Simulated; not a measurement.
# Collinear magnetic orders of Fe3C, part 2 of 2

Wanted: the moments of Fe3C and the energy of each order that was tried.

Plane-wave spin-polarised DFT; first run at PBEsol; each input names its own settings.

So far, largest site moment (μB): step 2 (start 1: ferro ++++++) 1.83; step 3 (run 2 (antiferro +−++−−)) 1.71; step 4 (start 3: antiferro +−−++−) 1.39.

In doubt: couplings from runs with rigid moments are approximate, which bears on exchange couplings and what follows from them.

### 5. Start 4: antiferro q=(0,1/2,1/2) +−+−+−+−−++−

Level of this step: PBEsol; plane-wave spin-polarised DFT, collinear, default PAW files, self-consistent single point.

Wavevectors q are in fractions of the reciprocal vectors of the first cell as typed.

This order needs a doubled cell of 16 atoms.

The input, input.yaml:

```yaml
crystal:
  lattice:
    - [4.6619346717, 0.0, 0.0]
    - [-4.6619346718, 8.074707713, 0.0]
    - [-2.3309673359, 4.0373538565, 4.31826627]
  atoms:
    - { symbol: Fe, position: [0.0, 0.091912625, 0.5], spin: 2.8 }
    - { symbol: Fe, position: [0.0, 0.591912625, 0.5], spin: -2.8 }
    - { symbol: Fe, position: [0.0, 0.158087375, 0.0], spin: 2.8 }
    - { symbol: Fe, position: [0.0, 0.658087375, 0.0], spin: -2.8 }
    - { symbol: Fe, position: [0.68382525, 0.341912625, 0.0], spin: 2.8 }
    - { symbol: Fe, position: [0.68382525, 0.841912625, 0.0], spin: -2.8 }
    - { symbol: Fe, position: [0.68382525, 0.75, 0.5], spin: 2.8 }
    - { symbol: Fe, position: [0.68382525, 0.25, 0.5], spin: -2.8 }
    - { symbol: Fe, position: [0.31617475, 0.908087375, 0.5], spin: -2.8 }
    - { symbol: Fe, position: [0.31617475, 0.408087375, 0.5], spin: 2.8 }
    - { symbol: Fe, position: [0.31617475, 0.0, 0.0], spin: 2.8 }
    - { symbol: Fe, position: [0.31617475, 0.5, 0.0], spin: -2.8 }
    - { symbol: C, position: [0.66666667, 0.791666665, 0.75] }
    - { symbol: C, position: [0.66666667, 0.291666665, 0.75] }
    - { symbol: C, position: [0.33333333, 0.208333335, 0.25] }
    - { symbol: C, position: [0.33333333, 0.708333335, 0.25] }
magnetization:
  spin_polarized: true
kpoints:
  mp_grid: { grid: [11, 8, 10] }
hamiltonian:
  xc: pbesol
scf:
  occupations: { method: fermi_dirac, width: 0.15 }
  lower_state_search: "off"
checkpoint:
  write: ground.run
  compress: false
  write_wavefunctions: false
  write_every: 100000
```

Run with:

```console
$ dft run input.yaml --threads 4 --pin off --max-ram 8192MiB --backend cpu --events-out ev --progress --plain --runs-dir out
```

Numbers of over 12 decimals in the logs are rounded to 6 here.

Log:

```text
band count auto-derived: 147 (N_el = 208.0; filled up to band 104; 145 by the electrons, moments and atoms)
Engine: dft, aarch64-unknown-linux-gnu
Pseudopotentials: kind: paw
Pseudopotential: Fe, paw, valence charge 16, recommended cutoff 420 eV (normal), Fe.paw
Pseudopotential: C, paw, valence charge 4, recommended cutoff 420 eV (normal), C.paw
Functional definition: PBEsol
  exchange = pbesol_x
  correlation = pbesol_c
Crystal: 16 atoms, lattice volume = 162.556 Å³
Basis set: ecut = 420 eV, 3209 PW (Γ)
[...]
SCF iter   6: F=—  HF=-54371.669875 eV  |F-HF|=—  |Δ(HF+E_count)|=   1.00e-1  Δρ=2.00e-2 (↑2.00e-2 ↓2.00e-2)  dr2=1.08e-1  dr2_m=5.75e-1  M=0.000 μB ∫|m|=24.371 μB  β_m=0.30  ethr=1.65e-4  ⟨swp⟩=2.1  Hψ=117044  notcnv=0  defer=36
SCF iter   7: F=—  HF=-54371.722988 eV  |F-HF|=—  |Δ(HF+E_count)|=   5.31e-2  Δρ=1.62e-2 (↑1.62e-2 ↓1.62e-2)  dr2=1.75e-2  dr2_m=3.89e-1  M=0.000 μB ∫|m|=24.129 μB  β_m=0.30  ethr=5.21e-5  ⟨swp⟩=3.3  Hψ=119061  notcnv=0  defer=59
Error: SIGTERM received: cancelled by the caller after 7 completed SCF iterations
```

It took 5 min on 4 threads of Arm Neoverse V2, shared host; peak memory 7.3 GiB.

Residual by cycle:

cycle, log10 residual and a bar from the least value:
```
        1        0.9 ##############################
        2        0.4 ########################
        3        0.7 ###########################
        4       -0.5 ##############
        5       -0.5 ##############
        6       -1.0 #########
        7       -1.8
```

The run was cut off at its time limit.

After 7 cycles the residual stands at 0.018.

The program's message: “Error: SIGTERM received: cancelled by the caller after 7 completed SCF iterations”

### 6. Run 5 (antiferro q=(0,1/2,0) +−+−+−+−+−−+)

The cell is doubled to 16 atoms to hold this order.

The input, input.yaml:

```yaml
crystal:
  lattice:
    - [4.6619346717, 0.0, 0.0]
    - [-4.6619346718, 8.074707713, 0.0]
    - [0.0, 0.0, 4.31826627]
  atoms:
    - { symbol: Fe, position: [0.0, 0.341912625, 0.5], spin: 2.8 }
    - { symbol: Fe, position: [0.0, 0.841912625, 0.5], spin: -2.8 }
    - { symbol: Fe, position: [0.0, 0.158087375, 0.0], spin: 2.8 }
    - { symbol: Fe, position: [0.0, 0.658087375, 0.0], spin: -2.8 }
    - { symbol: Fe, position: [0.68382525, 0.341912625, 0.0], spin: 2.8 }
    - { symbol: Fe, position: [0.68382525, 0.841912625, 0.0], spin: -2.8 }
    - { symbol: Fe, position: [0.68382525, 0.0, 0.5], spin: 2.8 }
    - { symbol: Fe, position: [0.68382525, 0.5, 0.5], spin: -2.8 }
    - { symbol: Fe, position: [0.31617475, 0.158087375, 0.5], spin: 2.8 }
    - { symbol: Fe, position: [0.31617475, 0.658087375, 0.5], spin: -2.8 }
    - { symbol: Fe, position: [0.31617475, 0.0, 0.0], spin: -2.8 }
    - { symbol: Fe, position: [0.31617475, 0.5, 0.0], spin: 2.8 }
    - { symbol: C, position: [0.66666667, 0.166666665, 0.75] }
    - { symbol: C, position: [0.66666667, 0.666666665, 0.75] }
    - { symbol: C, position: [0.33333333, 0.333333335, 0.25] }
    - { symbol: C, position: [0.33333333, 0.833333335, 0.25] }
magnetization:
  spin_polarized: true
kpoints:
  mp_grid: { grid: [12, 6, 10] }
hamiltonian:
  xc: pbesol
scf:
  occupations: { method: fermi_dirac, width: 0.15 }
  lower_state_search: "off"
checkpoint:
  write: ground.run
  compress: false
  write_wavefunctions: false
  write_every: 100000
```

Log:

```text
band count auto-derived: 147 (N_el = 208.0; filled up to band 104; 145 by the electrons, moments and atoms)
Engine: dft, aarch64-unknown-linux-gnu
Pseudopotentials: kind: paw
Pseudopotential: Fe, paw, valence charge 16, recommended cutoff 420 eV (normal), Fe.paw
Pseudopotential: C, paw, valence charge 4, recommended cutoff 420 eV (normal), C.paw
Functional definition: PBEsol
  exchange = pbesol_x
  correlation = pbesol_c
Crystal: 16 atoms, lattice volume = 162.556 Å³
Basis set: ecut = 420 eV, 3175 PW (Γ)
[...]
SCF iter  23: F=—  HF=-54372.090967 eV  |F-HF|=—  |Δ(HF+E_count)|=   1.82e-7  Δρ=1.60e-5 (↑1.60e-5 ↓1.60e-5)  dr2=1.47e-6  dr2_m=7.32e-8  M=0.000 μB ∫|m|=21.892 μB  β_m=0.81  ethr=2.69e-9  ⟨swp⟩=1.0  Hψ=30204  notcnv=0  defer=3292
SCF iter  24: F=—  HF=-54372.090967 eV  |F-HF|=—  |Δ(HF+E_count)|=   8.59e-9  Δρ=1.36e-5 (↑1.36e-5 ↓1.36e-5)  dr2=1.18e-6  dr2_m=2.43e-8  M=0.000 μB ∫|m|=21.892 μB  β_m=0.56  ethr=7.08e-10  ⟨swp⟩=1.0  Hψ=30204  notcnv=0  defer=3292
Error: SIGTERM received: cancelled by the caller after 24 completed SCF iterations
```

The job ended after 4.9 min (4 threads; peak memory 5.3 GiB).

Residual by cycle:

cycle, log10 residual and a bar from the least value:
```
        1        0.9 ##############################
        3        0.0 ##########################
        5       -1.1 #####################
        7       -2.1 #################
        9       -2.5 ###############
       11       -3.2 ############
       14       -1.5 ###################
       16       -1.9 ##################
       18       -3.4 ###########
       20       -5.2 ###
       22       -5.2 ###
       24       -5.9
```

The run was cut off at its time limit.

After 24 cycles the residual stands at 1.2e-6.

The program's message: “Error: SIGTERM received: cancelled by the caller after 24 completed SCF iterations”

### 7. Ranking

Lowest of the starts tried; no proof of the ground state. Ranking, by row:

```tsv
typed order	final state	order kept	energy over the lowest (meV an atom)	energy (meV a magnetic atom)	largest moment (μB)	net moment (μB a cell)	atoms
ferro ++++++	ferromagnetic	yes	0	0	1.832	11.44	8
antiferro +-++--	antiferromagnetic	yes	90.88	121.2	1.712	0	8
antiferro +--++-	antiferromagnetic	yes	128.5	171.3	1.386	0.001	8
```

### 8. Check by the couplings

Couplings from a run on the lowest state (rigid moments), the nearest shells, then any above a tenth of the largest J:

```tsv
pair	distance (Å)	mean J (meV)	range within the shell (meV)
Fe–Fe	2.55	11.2	0
Fe–Fe	2.61	10.9	19
Fe–Fe	2.76	6.67	1.8
Fe–Fe	3.65	0.992	0
Fe–Fe	3.85	2.48	4.3
Fe–Fe	4.32	0.778	0
Fe–Fe	4.62	0.465	0
Fe–Fe	4.66	1.11	2.5
Fe–Fe	5.32	-2.59	0
```

With E = −Σ J e·e over ordered pairs, summed pair by pair out to 5.95 Å, the orders cost (meV a magnetic atom):

```tsv
typed order	self-consistent	from the couplings
ferro ++++++	0.0	0.0
antiferro +-++--	121.2	124.4
antiferro +--++-	171.3	177.4
```

### 9. Summary of results

- lowest state found: ferromagnetic (typed ferro ++++++)
- largest site moment in that state: 1.83 μB
- net moment a cell in that state: 11.4 μB
- next state: antiferromagnetic, 121 meV a magnetic atom higher

In words: Of the runs that finished, the ferromagnetic state from the start «ferro ++++++» lies lowest, with moments up to 1.83 μB, 121 meV a magnetic atom below the next, an antiferromagnetic state. The couplings rank the orders as the self-consistent runs do; the largest miss is 6.11 meV, on an order at 171 meV. Not in the ranking, since the run did not finish: «antiferro q=(0,1/2,1/2) +−+−+−+−−++−» and «antiferro q=(0,1/2,0) +−+−+−+−+−−+». These are free energies at a smearing of 0.15 eV; extrapolated to zero width the step to the next state is 145 meV a magnetic atom.

Caveats: Only free energies at a smearing of 0.15 eV are compared; with states at the Fermi level the differences shift at zero width. Only 3 distinct collinear end states were compared; further patterns, canted and longer-period orders are not in the ranking. The cell is a computed entry of a database, at its computed volume; whether it is the phase that this substance takes at low temperature was not checked, so the results belong to this structure alone. The program's own search for lower states was off in the run that this rests on.

[Logs and program files are shortened in this print: banners, set-up blocks, solver, clock and traceback lines can be left out without a mark of their own.]

[Logs are printed without paths, hosts, clocks, repeated set-up lines and the standing remarks that a program may print on its own settings, such as how far it seeks lower states.]

[Hosts, paths, dates, database ids (printed as entryN), source tags and the programs' standing remarks are cut or masked in the printed files.]

[Where a cell is said to come from a database of computed structures, the database is the Materials Project.]
